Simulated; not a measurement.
**Charge state 0 of Ag_Si in SiC (P6_3mc)**

One charge state (0) of a substitutional impurity in SiC (P6_3mc), run in a cell of 108 host atoms with 1 Si taken out and 1 Ag put in.

Program: an electronic-structure code. Level of theory: plane-wave PAW DFT, r2SCAN; relaxation and single points of a defect supercell. Results are calculated unless marked as measured.

### Step 1. The structure

The cell holds 108 atoms: 53 Si, 54 C and 1 Ag. Its edges and angles: a = 9.236 Å, b = 9.236 Å, c = 15.108 Å, α = 90.0°, β = 90.0°, γ = 120.0°. It derives from SiC (space group P6_3mc). Nearest the centre at fractional (0.667, 0.667, 0.500): Ag101 at 0.00 Å, C71 at 1.89 Å, C107 at 1.89 Å, C59 at 1.89 Å, C104 at 1.89 Å, Si77 at 3.08 Å, Si53 at 3.08 Å, Si5 at 3.08 Å.

Screening for the image-charge correction: ε∞ = (7.09, 7.09, 7.35), ε0 = (10.43, 10.43, 10.95), computed on the host (DFPT, PBEsol, on the r2SCAN cell), and a cell off the functional's own equilibrium shifts the ionic part.

The cell's shortest repeat is 9.2 Å.

The run is spin-polarised, with the moment locked to 1 μB.

### Step 2. Relaxation, r2SCAN

Random displacements of about 0.05 Å break the site symmetry at the start, so that the relaxation can reach a distorted minimum if there is one. Forces are taken at one point at (¼, ¼, ¼). The electron count is odd, so at least one spin is unpaired; this run locks the moment at 1 μB.

File q0_M1.relax/input.yaml:

```yaml
crystal:
  lattice:
    - [9.23599493, 0.0, 0.0]
    - [-4.61799746, 7.99860624, 0.0]
    - [0.0, 0.0, 15.1078644]
  atoms:
    - { symbol: Si, position: [0.11111111, 0.22222222, 0.8329854] }
    - { symbol: Si, position: [0.22222222, 0.11111111, 0.3329854] }
[... 2 atom lines left out ...]
    - { symbol: Si, position: [0.0, 0.0, 0.49972248] }
[... 2 atom lines left out ...]
    - { symbol: C, position: [0.0, 0.0, 0.37436694] }
[... 2 atom lines left out ...]
    - { symbol: C, position: [0.22222222, 0.11111111, 0.54152848] }
[... 2 atom lines left out ...]
    - { symbol: Si, position: [0.22222222, 0.44444444, 0.3329854] }
    - { symbol: Si, position: [0.22222222, 0.44444444, 0.66650102] }
[... 7 atom lines left out ...]
    - { symbol: C, position: [0.22222222, 0.44444444, 0.54152848] }
[... 5 atom lines left out ...]
    - { symbol: Si, position: [0.0, 0.66666667, 0.49972248] }
[... 2 atom lines left out ...]
    - { symbol: C, position: [0.0, 0.66666667, 0.37436694] }
    - { symbol: C, position: [0.11111111, 0.88888889, 0.70799668] }
[... 1 atom line left out ...]
    - { symbol: C, position: [0.22222222, 0.77777778, 0.54152848] }
[... 5 atom lines left out ...]
    - { symbol: Si, position: [0.33333333, 0.0, 0.49972248] }
[... 3 atom lines left out ...]
    - { symbol: C, position: [0.44444444, 0.22222222, 0.70799668] }
[... 1 atom line left out ...]
    - { symbol: C, position: [0.55555556, 0.11111111, 0.54152848] }
[... 2 atom lines left out ...]
    - { symbol: Si, position: [0.55555556, 0.44444444, 0.3329854] }
    - { symbol: Si, position: [0.55555556, 0.44444444, 0.66650102] }
[... 1 atom line left out ...]
    - { symbol: Si, position: [0.33333333, 0.33333333, 0.49972248] }
[... 2 atom lines left out ...]
    - { symbol: C, position: [0.33333333, 0.33333333, 0.37436694] }
    - { symbol: C, position: [0.44444444, 0.55555556, 0.70799668] }
    - { symbol: C, position: [0.55555556, 0.44444444, 0.20799668] }
    - { symbol: C, position: [0.55555556, 0.44444444, 0.54152848] }
[... 2 atom lines left out ...]
    - { symbol: Si, position: [0.55555556, 0.77777778, 0.3329854] }
    - { symbol: Si, position: [0.55555556, 0.77777778, 0.66650102] }
[... 1 atom line left out ...]
    - { symbol: Si, position: [0.33333333, 0.66666667, 0.49972248] }
[... 2 atom lines left out ...]
    - { symbol: C, position: [0.33333333, 0.66666667, 0.37436694] }
    - { symbol: C, position: [0.44444444, 0.88888889, 0.70799668] }
    - { symbol: C, position: [0.55555556, 0.77777778, 0.20799668] }
    - { symbol: C, position: [0.55555556, 0.77777778, 0.54152848] }
[... 2 atom lines left out ...]
    - { symbol: Si, position: [0.88888889, 0.11111111, 0.3329854] }
    - { symbol: Si, position: [0.88888889, 0.11111111, 0.66650102] }
[... 1 atom line left out ...]
    - { symbol: Si, position: [0.66666667, 0.0, 0.49972248] }
[... 2 atom lines left out ...]
    - { symbol: C, position: [0.66666667, 0.0, 0.37436694] }
[... 2 atom lines left out ...]
    - { symbol: C, position: [0.88888889, 0.11111111, 0.54152848] }
[... 2 atom lines left out ...]
    - { symbol: Si, position: [0.88888889, 0.44444444, 0.3329854] }
    - { symbol: Si, position: [0.88888889, 0.44444444, 0.66650102] }
[... 1 atom line left out ...]
    - { symbol: Si, position: [0.66666667, 0.33333333, 0.49972248] }
[... 2 atom lines left out ...]
    - { symbol: C, position: [0.66666667, 0.33333333, 0.37436694] }
    - { symbol: C, position: [0.77777778, 0.55555556, 0.70799668] }
[... 1 atom line left out ...]
    - { symbol: C, position: [0.88888889, 0.44444444, 0.54152848] }
[... 2 atom lines left out ...]
    - { symbol: Si, position: [0.88888889, 0.77777778, 0.3329854] }
    - { symbol: Si, position: [0.88888889, 0.77777778, 0.66650102] }
[... 1 atom line left out ...]
    - { symbol: Ag, position: [0.66666667, 0.66666667, 0.49972248] }
[... 2 atom lines left out ...]
    - { symbol: C, position: [0.66666667, 0.66666667, 0.37436694] }
    - { symbol: C, position: [0.77777778, 0.88888889, 0.70799668] }
    - { symbol: C, position: [0.88888889, 0.77777778, 0.20799668] }
    - { symbol: C, position: [0.88888889, 0.77777778, 0.54152848] }
    - { symbol: C, position: [0.77777778, 0.88888889, 0.04152848] }
  host:
    repeats: [3, 3, 1]
    atoms:
      - { symbol: Si, position: [0.33333333, 0.66666667, 0.8329854] }
      - { symbol: Si, position: [0.66666667, 0.33333333, 0.3329854] }
      # ... 10 more atoms of the perfect host
basis:
  ecutwfc: 500
  xc_grid: 2
hamiltonian:
  xc: r2scan
  pseudopotentials: { kind: paw, paw: { folder: soft_1 } }
kpoints:
  mp_grid: { grid: [1, 1, 1], shift: [0.25, 0.25, 0.25] }
magnetization:
  spin_polarized: true
  initial_magnetization: 1
  spin_locking: { lock_magnetization: hard }
scf:
  occupations: { method: fixed }
  max_iter: 80
output:
  forces: true
  charged_corrections:
    epsilon: [7.09, 7.09, 7.35]
    static_epsilon: [10.43, 10.43, 10.95]
    defect_position: [0.666667, 0.666667, 0.499722]
relax:
  f_tol: 0.02
  max_steps: 80
  random_displacement: { amplitude: 0.05, seed: 9253 }
checkpoint:
  write: "../q0_M1.relax.run"
  compress: false
  write_wavefunctions: true
  write_every: 100000
```

Launch:

```sh
> dft run input.yaml --threads 8 --pin off --max-ram 15073MiB --backend cpu --events-out ev --progress --plain --runs-dir out
```

Numbers of over 12 decimals in the logs are rounded to 6 here.

The log of the run:

```text
[... repeated set-up lines and file paths are left out, and long positions are rounded to six places ...]
Warning: This run holds its total moment fixed (magnetization.spin_locking.lock_magnetization: hard) and mixes its density by anderson or broyden (scf.mixing.algorithm, typed or taken by auto). [...]
Engine: dft, aarch64-unknown-linux-gnu
Pseudopotentials: kind: paw
Pseudopotential: Si, paw, valence charge 4, recommended cutoff 500 eV (meta_gga), soft_1/Si.paw
Pseudopotential: C, paw, valence charge 4, recommended cutoff 500 eV (meta_gga), soft_1/C.paw
Pseudopotential: Ag, paw, valence charge 19, recommended cutoff 500 eV (meta_gga), soft_1/Ag.paw
Functional definition: r2SCAN
  parameter k0 = 0.174
  parameter k1 = 0.065
  parameter a1 = 4.9479
  exchange = r2scan_x(k0 = k0, k1 = k1, a1 = a1)
  correlation = r2scan_c
Crystal: 108 atoms, lattice volume = 1116.095 Å³
Basis set: ecut = 500 eV, 28399 PW (Γ), exchange–correlation on 144×144×240 points (8 copies of the dense FFT grid, shifted against one another)
Bands: 332, of which v1, the nominal top of the filled ones, is band 224 counted from 1 (223 counted from 0)
Symmetry: 1 space group operations
k-points: 1
Non-local potential: Si, projectors of the file, l = 0: 2, l = 1: 2, l = 2: 1
Non-local potential: C, projectors of the file, l = 0: 2, l = 1: 2, l = 2: 1
Non-local potential: Ag, projectors of the file, l = 0: 3, l = 1: 2, l = 2: 2, l = 3: 1
PAW form: soft (Blöchl's): semilocal exchange-correlation on the pseudo side does not see the compensation charge
PAW frozen core: Si, regenerated for the run's functional (the file was generated under x = pbe(κ = 0.804, μ = 0.219515), c = pbe(β = 0.066725))
PAW frozen core: C, regenerated for the run's functional (the file was generated under x = pbe(κ = 0.804, μ = 0.219515), c = pbe(β = 0.066725))
PAW frozen core: Ag, regenerated for the run's functional (the file was generated under x = pbe(κ = 0.804, μ = 0.219515), c = pbe(β = 0.066725))
PAW one-centre angular grid: Si, 302 points (default); XC on 160 Gauss nodes
PAW one-centre angular grid: C, 302 points (default); XC on 219 of its mesh's 2255 points in the sphere
PAW one-centre angular grid: Ag, 590 points (default); XC on 160 Gauss nodes
Initial density: superposition of atomic densities (chi_scale 0.1, normalization cell)
Starting moments: Σ|m| = 1 μB on 108 of 108 sites
Initial wavefunctions: pseudopotential atomic-orbital guess
Functional: x = r2scan, c = r2scan; τ floored in thin density (d = 2e-4 eV/Å³)
SCF iter   1: F=—  HF=-55164.757587 eV  |F-HF|=—  |Δ(HF+E_count)|=         —  Δρ=7.57e-2 (↑7.39e-2 ↓7.57e-2)  dr2=3.14e2  dr2_τ=7.69e0  dr2_m=1.48e-1  M=1.000 μB ∫|m|=1.008 μB  β_m=1.20  ethr=3.10e-3  ⟨swp⟩=5.0  Hψ=2264  notcnv=0  defer=208
preconditioner: auto → Resta (q_TF=auto, 2.342 Å⁻¹)  ε∞=3.9  [insulator: Δε(μ)=0.104 eV  Ē_g=13.620 eV  n_scr=244 (ndim 8)  ℏωp=23.3 eV  f_vac=0.000  ε∞_Penn≈3.9]
spin=Collinear: Resta preconditioning applied to the charge; magnetization (m = ρ↑ − ρ↓) channel mixes plain (no charge-response kernel on spin).
SCF iter   2: F=—  HF=-55104.369057 eV  |F-HF|=—  |Δ(HF+E_count)|=    6.04e1  Δρ=4.20e-2 (↑4.20e-2 ↓4.17e-2)  dr2=9.27e1  dr2_τ=4.69e-1  dr2_m=4.84e-2  M=1.000 μB ∫|m|=1.088 μB  β_m=1.20  ethr=3.10e-3  ⟨swp⟩=3.0  Hψ=1142  notcnv=0  defer=212  κ⁻¹=1.0e0(r=1)
SCF iter   3: F=—  HF=-55087.439519 eV  |F-HF|=—  |Δ(HF+E_count)|=    1.69e1  Δρ=1.84e-2 (↑1.84e-2 ↓1.83e-2)  dr2=1.28e1  dr2_τ=5.43e-2  dr2_m=1.37e-2  M=1.000 μB ∫|m|=1.219 μB  β_m=1.20  ethr=3.10e-3  ⟨swp⟩=3.0  Hψ=1118  notcnv=0  defer=212  κ⁻¹=1.2e-1(r=2)
SCF iter   4: F=—  HF=-55087.827574 eV  |F-HF|=—  |Δ(HF+E_count)|=   3.88e-1  Δρ=1.05e-2 (↑1.05e-2 ↓1.05e-2)  dr2=2.80e0  dr2_τ=1.66e-2  dr2_m=1.50e-3  M=1.000 μB ∫|m|=1.255 μB  β_m=1.20  ethr=2.87e-3  ⟨swp⟩=3.0  Hψ=904  notcnv=0  defer=212  κ⁻¹=5.0e-3(r=3)
SCF iter   5: F=—  HF=-55088.264466 eV  |F-HF|=—  |Δ(HF+E_count)|=   4.37e-1  Δρ=3.98e-3 (↑3.98e-3 ↓3.93e-3)  dr2=4.39e-1  dr2_τ=5.69e-3  dr2_m=2.47e-3  M=1.000 μB ∫|m|=1.276 μB  β_m=1.20  ethr=6.27e-4  ⟨swp⟩=2.0  Hψ=465  notcnv=0  defer=212  κ⁻¹=2.4e-3(r=4)
SCF iter   6: F=—  HF=-55088.338287 eV  |F-HF|=—  |Δ(HF+E_count)|=   7.38e-2  Δρ=1.13e-3 (↑1.13e-3 ↓9.70e-4)  dr2=2.82e-2  dr2_τ=5.26e-4  dr2_m=2.56e-3  M=1.000 μB ∫|m|=1.409 μB  β_m=1.20  ethr=9.83e-5  ⟨swp⟩=3.0  Hψ=903  notcnv=0  defer=213  κ⁻¹=4.1e-4(r=5)
SCF iter   7: F=—  HF=-55088.359809 eV  |F-HF|=—  |Δ(HF+E_count)|=   2.15e-2  Δρ=1.25e-3 (↑1.25e-3 ↓8.28e-4)  dr2=1.74e-2  dr2_τ=5.32e-4  dr2_m=6.51e-3  M=1.000 μB ∫|m|=1.692 μB  β_m=1.20  ethr=6.30e-6  ⟨swp⟩=3.0  Hψ=915  notcnv=0  defer=213  κ⁻¹=6.8e-5(r=6)
SCF iter   8: F=—  HF=-55088.375493 eV  |F-HF|=—  |Δ(HF+E_count)|=   1.57e-2  Δρ=1.33e-3 (↑1.33e-3 ↓8.07e-4)  dr2=2.20e-2  dr2_τ=5.75e-4  dr2_m=6.90e-3  M=1.000 μB ∫|m|=1.862 μB  β_m=1.20  ethr=3.90e-6  ⟨swp⟩=3.0  Hψ=914  notcnv=0  defer=213  κ⁻¹=2.7e-6(r=7)
SCF iter   9: F=—  HF=-55088.377513 eV  |F-HF|=—  |Δ(HF+E_count)|=   2.02e-3  Δρ=1.31e-3 (↑1.31e-3 ↓8.01e-4)  dr2=2.16e-2  dr2_τ=5.60e-4  dr2_m=6.74e-3  M=1.000 μB ∫|m|=1.879 μB  β_m=1.20  ethr=3.90e-6  ⟨swp⟩=1.0  Hψ=570  notcnv=0  defer=204  κ⁻¹=3.6e-8(r=8)
SCF iter  10: F=—  HF=-55088.413576 eV  |F-HF|=—  |Δ(HF+E_count)|=   3.61e-2  Δρ=6.32e-4 (↑6.32e-4 ↓5.45e-4)  dr2=1.13e-2  dr2_τ=9.62e-5  dr2_m=2.78e-4  M=1.000 μB ∫|m|=2.220 μB  β_m=1.20  ethr=3.90e-6  ⟨swp⟩=4.0  Hψ=1166  notcnv=0  defer=213  κ⁻¹=7.8e-8(r=8)
SCF iter  11: F=—  HF=-55088.419280 eV  |F-HF|=—  |Δ(HF+E_count)|=   5.70e-3  Δρ=3.77e-4 (↑3.77e-4 ↓3.43e-4)  dr2=3.39e-3  dr2_τ=2.72e-5  dr2_m=1.09e-4  M=1.000 μB ∫|m|=2.231 μB  β_m=1.20  ethr=2.52e-6  ⟨swp⟩=3.0  Hψ=1133  notcnv=0  defer=213  κ⁻¹=5.5e-7(r=8)
SCF iter  12: F=—  HF=-55088.419451 eV  |F-HF|=—  |Δ(HF+E_count)|=   1.71e-4  Δρ=3.73e-4 (↑3.73e-4 ↓2.13e-4)  dr2=1.08e-3  dr2_τ=4.80e-5  dr2_m=7.23e-4  M=1.000 μB ∫|m|=2.304 μB  β_m=1.20  ethr=7.59e-7  ⟨swp⟩=3.0  Hψ=1161  notcnv=0  defer=213  κ⁻¹=3.3e-6(r=8)
SCF iter  13: F=—  HF=-55088.421460 eV  |F-HF|=—  |Δ(HF+E_count)|=   2.01e-3  Δρ=8.39e-5 (↑8.39e-5 ↓5.57e-5)  dr2=1.69e-4  dr2_τ=1.80e-6  dr2_m=1.25e-5  M=1.000 μB ∫|m|=2.253 μB  β_m=1.20  ethr=2.42e-7  ⟨swp⟩=3.0  Hψ=1160  notcnv=0  defer=213  κ⁻¹=1.5e-5(r=8)
SCF iter  14: F=—  HF=-55088.421511 eV  |F-HF|=—  |Δ(HF+E_count)|=   5.15e-5  Δρ=3.45e-5 (↑3.45e-5 ↓2.83e-5)  dr2=3.40e-5  dr2_τ=5.48e-7  dr2_m=2.27e-6  M=1.000 μB ∫|m|=2.246 μB  β_m=1.20  ethr=3.79e-8  ⟨swp⟩=2.5  Hψ=908  notcnv=0  defer=213  κ⁻¹=1.9e-4(r=8)
[...]
relax step   5: F+E_penalty+E_count = -55093.89166458 eV  Δ(F+E_penalty+E_count) = -1.816e-3 eV  max|allowed force component| = 4.567e-2 eV/Å  Δτ_max = 0.0102 Å  (8 SCF iters, accepted)
SCF iter   1: F=—  HF=-55093.881378 eV  |F-HF|=—  |Δ(HF+E_count)|=         —  Δρ=2.16e-4 (↑1.91e-4 ↓2.16e-4)  dr2=1.44e-3  dr2_τ=4.37e-3  dr2_m=8.55e-5  M=1.000 μB ∫|m|=2.218 μB  β_m=1.20  ethr=3.20e-6  ⟨swp⟩=5.0  Hψ=1272  notcnv=0  defer=213
SCF iter   2: F=—  HF=-55093.893058 eV  |F-HF|=—  |Δ(HF+E_count)|=   1.17e-2  Δρ=1.52e-4 (↑1.52e-4 ↓1.42e-4)  dr2=1.03e-3  dr2_τ=2.80e-6  dr2_m=9.46e-6  M=1.000 μB ∫|m|=2.227 μB  β_m=1.20  ethr=3.21e-7  ⟨swp⟩=2.5  Hψ=1131  notcnv=0  defer=213  κ⁻¹=1.0e0(r=1)
SCF iter   3: F=—  HF=-55093.892914 eV  |F-HF|=—  |Δ(HF+E_count)|=   1.44e-4  Δρ=1.04e-4 (↑1.04e-4 ↓1.00e-4)  dr2=4.59e-4  dr2_τ=2.85e-6  dr2_m=1.72e-6  M=1.000 μB ∫|m|=2.232 μB  β_m=1.20  ethr=2.31e-7  ⟨swp⟩=2.0  Hψ=701  notcnv=0  defer=213  κ⁻¹=2.9e-2(r=2)
SCF iter   4: F=—  HF=-55093.892865 eV  |F-HF|=—  |Δ(HF+E_count)|=   4.96e-5  Δρ=3.48e-5 (↑3.17e-5 ↓3.48e-5)  dr2=3.27e-5  dr2_τ=4.20e-7  dr2_m=4.36e-7  M=1.000 μB ∫|m|=2.238 μB  β_m=1.20  ethr=1.03e-7  ⟨swp⟩=2.5  Hψ=908  notcnv=0  defer=204  κ⁻¹=2.1e-3(r=3)
SCF iter   5: F=—  HF=-55093.892462 eV  |F-HF|=—  |Δ(HF+E_count)|=   4.03e-4  Δρ=1.90e-5 (↑1.90e-5 ↓1.87e-5)  dr2=9.88e-6  dr2_τ=8.25e-8  dr2_m=8.91e-8  M=1.000 μB ∫|m|=2.237 μB  β_m=1.20  ethr=7.31e-9  ⟨swp⟩=2.0  Hψ=905  notcnv=0  defer=204  κ⁻¹=1.2e-3(r=4)
SCF iter   6: F=—  HF=-55093.892464 eV  |F-HF|=—  |Δ(HF+E_count)|=   2.73e-6  Δρ=7.56e-6 (↑7.32e-6 ↓7.56e-6)  dr2=1.57e-6  dr2_τ=1.51e-8  dr2_m=2.16e-8  M=1.000 μB ∫|m|=2.236 μB  β_m=1.20  ethr=2.21e-9  ⟨swp⟩=2.0  Hψ=905  notcnv=0  defer=204  κ⁻¹=1.8e-4(r=5)
SCF iter   7: F=—  HF=-55093.892465 eV  |F-HF|=—  |Δ(HF+E_count)|=   6.19e-7  Δρ=3.37e-6 (↑3.37e-6 ↓3.19e-6)  dr2=3.21e-7  dr2_τ=3.07e-9  dr2_m=4.51e-9  M=1.000 μB ∫|m|=2.237 μB  β_m=1.20  ethr=3.51e-10  ⟨swp⟩=2.0  Hψ=906  notcnv=0  defer=204  κ⁻¹=3.6e-5(r=6)
SCF iter   8: F=-55093.892465 eV  HF=-55093.892465 eV  |F-HF|=3.04e-8  |Δ(HF+E_count)|=   1.25e-7  Δρ=1.55e-6 (↑1.55e-6 ↓1.52e-6)  dr2=7.14e-8  dr2_τ=7.84e-10  dr2_m=6.62e-10  M=1.000 μB ∫|m|=2.237 μB  ethr=2.24e-11  ⟨swp⟩=4.0  Hψ=1822  notcnv=0
SCF 6 converged in 8 iterations: F = -55093.892465 eV  dr2 = 7.14e-8
relax step   6: F+E_penalty+E_count = -55093.89246515 eV  Δ(F+E_penalty+E_count) = -8.006e-4 eV  max|allowed force component| = 1.133e-2 eV/Å  Δτ_max = 0.0133 Å  (8 SCF iters, accepted)
NSCF: frozen V_eff on 1 k-points
the band table was solved once a step of the walk had ended and its energy, with any forces and stress, was formed, with the checks that follow a solve (3499 applications of the Hamiltonian). They found nothing against the state; [...]
iter 1 solved again at ethr=1.60e-11 eV; its pass at ethr=3.10e-3 eV (dr2=7.15e-8 eV) is discarded
SCF iter   1: F=—  HF=-55093.892465 eV  |F-HF|=—  |Δ(HF+E_count)|=         —  Δρ=1.55e-6 (↑1.55e-6 ↓1.52e-6)  dr2=7.14e-8  dr2_τ=7.84e-10  dr2_m=6.62e-10  M=1.000 μB ∫|m|=2.237 μB  β_m=1.20  ethr=1.60e-11  ⟨swp⟩=1.0  Hψ=1844  notcnv=0
SCF iter   2: F=-55093.892465 eV  HF=-55093.892465 eV  |F-HF|=2.15e-8  |Δ(HF+E_count)|=   1.84e-8  Δρ=1.15e-6 (↑1.13e-6 ↓1.15e-6)  dr2=3.91e-8  dr2_τ=3.60e-10  dr2_m=8.38e-11  M=1.000 μB ∫|m|=2.237 μB  ethr=1.60e-11  ⟨swp⟩=3.0  Hψ=1255  notcnv=0
SCF 7 converged in 2 iterations: F = -55093.892465 eV  dr2 = 3.91e-8
NSCF: frozen V_eff on 1 k-points
the band table was solved once a step of the walk had ended and its energy, with any forces and stress, was formed, with the checks that follow a solve (2146 applications of the Hamiltonian). They found nothing against the state; [...]
SCF converged after 2 iterations
Stability not checked: this state was not tested for a lower state beside it, because the mixer in use, unlike msr1, does not test its closes by its own steps (another_mixer; see scf.mixing.algorithm and scf.lower_state_search)
Magnetization: 1.0000 μB (224.0000 up, 223.0000 down)
Absolute magnetization: 2.2831 μB (∫|ρ↑−ρ↓|, with the PAW one-centre terms)
Spin contamination: 0.5839 ħ² per cell (⟨S²⟩ above its minimum at these occupations)
Per-site moments (μB) at R_I (Å): [(1.1783742477424185e-6, 0.776274), (-0.000270724, 0.776373), (-7.696469842812801e-5, 0.777201), [... 105 left out ...]
Free energy (F): -55093.892465 eV
Harris-Foulkes:  -55093.892465 eV  (|F-HF|=2.15e-8)
Internal energy: -55093.892465 eV  (E = F + TS)
E sigma→0 (E₀):  -55093.892465 eV
Fermi energy:    9.924604 (↑ 9.924604, ↓ 9.798564) eV
--- Per-component energies (eV) ---
  E_band       = 1011.152426
  E_kinetic    = 7641.722894
  E_local      = -9326.042466  (includes V_loc(G=0)·N_el)
  E_nonlocal   = 2395.081350
  E_hartree    = 3773.723678
  E_xc         = -5578.346527
  E_vxc        = -6536.419770  (∫ρ·V_xc dr)
  E_paw        = -36932.177776  (= ΣΔE_a)
  E_vpaw       = -1020.944475  (= ΣTr[D̂ρ^β])
  E_aug_tail   = 0.000935  (compensation charges beyond the density's cutoff)
  E_vtau       = 310.305657  (kinetic-family band-sum trace: ∫τ·v_τ [+ j·A + Jᵃ·Aᵃ] dr)
  E_ewald      = -17061.956505
  E_core_change = -5.898050  (= ΣΔE_core)
  E_smearing   = -0.000000  (= −TS)
  E_closure    = -0.000000  (closes the sum)
  Σ components = -55093.892465   (vs F -55093.892465, Δ=0.00e0)
--- Forces (eV/Å), atoms counted from 1 ---
  atom   1  Si     0.00396146     0.00348494     0.00471421
  atom   2  Si     0.00136206     0.00093391    -0.00236901
  [... 2 atoms left out ...]
  atom   5  Si     0.00534981     0.01132046    -0.00311626
  [... 23 atoms left out ...]
  atom  29  Si     0.00420741     0.00278259     0.00112754
  [... 23 atoms left out ...]
  atom  53  Si    -0.00447765    -0.00382804     0.00020333
  [... 5 atoms left out ...]
  atom  59  C      0.00906805     0.00738690     0.00567585
  [... 5 atoms left out ...]
  atom  65  Si     0.00183916     0.00545130     0.00158804
  [... 5 atoms left out ...]
  atom  71  C     -0.00191275    -0.00595227     0.00017630
  [... 5 atoms left out ...]
  atom  77  Si    -0.00167693     0.00303238     0.00387299
  [... 23 atoms left out ...]
  atom 101  Ag    -0.00466066    -0.00056619    -0.00386925
  [... 2 atoms left out ...]
  atom 104  C      0.00234588     0.00146659     0.00273638
  [... 2 atoms left out ...]
  atom 107  C      0.00503978    -0.01132874     0.00556053
  [... 1 atom left out ...]
  max |Σ_I F_I| component: 4.74e-2 eV/Å
--- Band table (eV) ---
  k-point 0 ↑: bands = ["-84.9810", "-47.6754", "-47.5553", "-47.4712", [... 324 left out ...] "18.2660", "18.3174", "18.3409", "18.3740"]
  k-point 0 ↓: bands = ["-84.8524", "-47.4938", "-47.4845", "-47.3440", [... 324 left out ...] "18.2721", "18.3223", "18.3496", "18.3813"]
--- Relaxed structure (6 steps of the walk, 6 accepted, 0 SCFs on fresh bases) ---
  F+E_penalty+E_count = -55093.89246515 eV   max|allowed force component| = 1.133e-2 eV/Å
  atoms:
    - { symbol: Si, position: [0.110953, 0.222105, 0.832706] }
    - { symbol: Si, position: [0.221387, 0.111352, 0.332241] }
    [... 2 atoms left out ...]
    - { symbol: Si, position: [0.001899, 0.002883, 0.499485] }
    [... 23 atoms left out ...]
    - { symbol: Si, position: [0.000323, 0.668734, 0.499072] }
    [... 23 atoms left out ...]
    - { symbol: Si, position: [0.328903, 0.330611, 0.499209] }
    [... 5 atoms left out ...]
    - { symbol: C, position: [0.536580, 0.415590, 0.546156] }
    [... 5 atoms left out ...]
    - { symbol: Si, position: [0.330099, 0.665825, 0.499276] }
    [... 5 atoms left out ...]
    - { symbol: C, position: [0.541554, 0.790821, 0.547745] }
    [... 5 atoms left out ...]
    - { symbol: Si, position: [0.667409, 0.002650, 0.499353] }
    [... 23 atoms left out ...]
    - { symbol: Ag, position: [0.666455, 0.666846, 0.499825] }
    [... 2 atoms left out ...]
    - { symbol: C, position: [0.666604, 0.666039, 0.358643] }
    [... 2 atoms left out ...]
    - { symbol: C, position: [0.915894, 0.795519, 0.545936] }
    [... 1 atom left out ...]
```

Run time: 3.9 min. Hardware: 8 threads of Arm Neoverse V2, shared host; peak memory 5.5 GiB; 30 min of CPU time.

[end of part 1 of 2]

[Logs are printed without paths, hosts, clocks, repeated set-up lines and the standing remarks that a program may print on its own settings, such as how far it seeks lower states.]

[Hosts, paths, dates, database ids (printed as entryN), source tags and the programs' standing remarks are cut or masked in the printed files.]

[A defect's name tells the site on which it was built; relaxed atoms can leave that site.]

[For some hosts the program warned that the k-mesh of the response run may be too coarse for force constants and the static dielectric constant; such warnings are not shown here.]
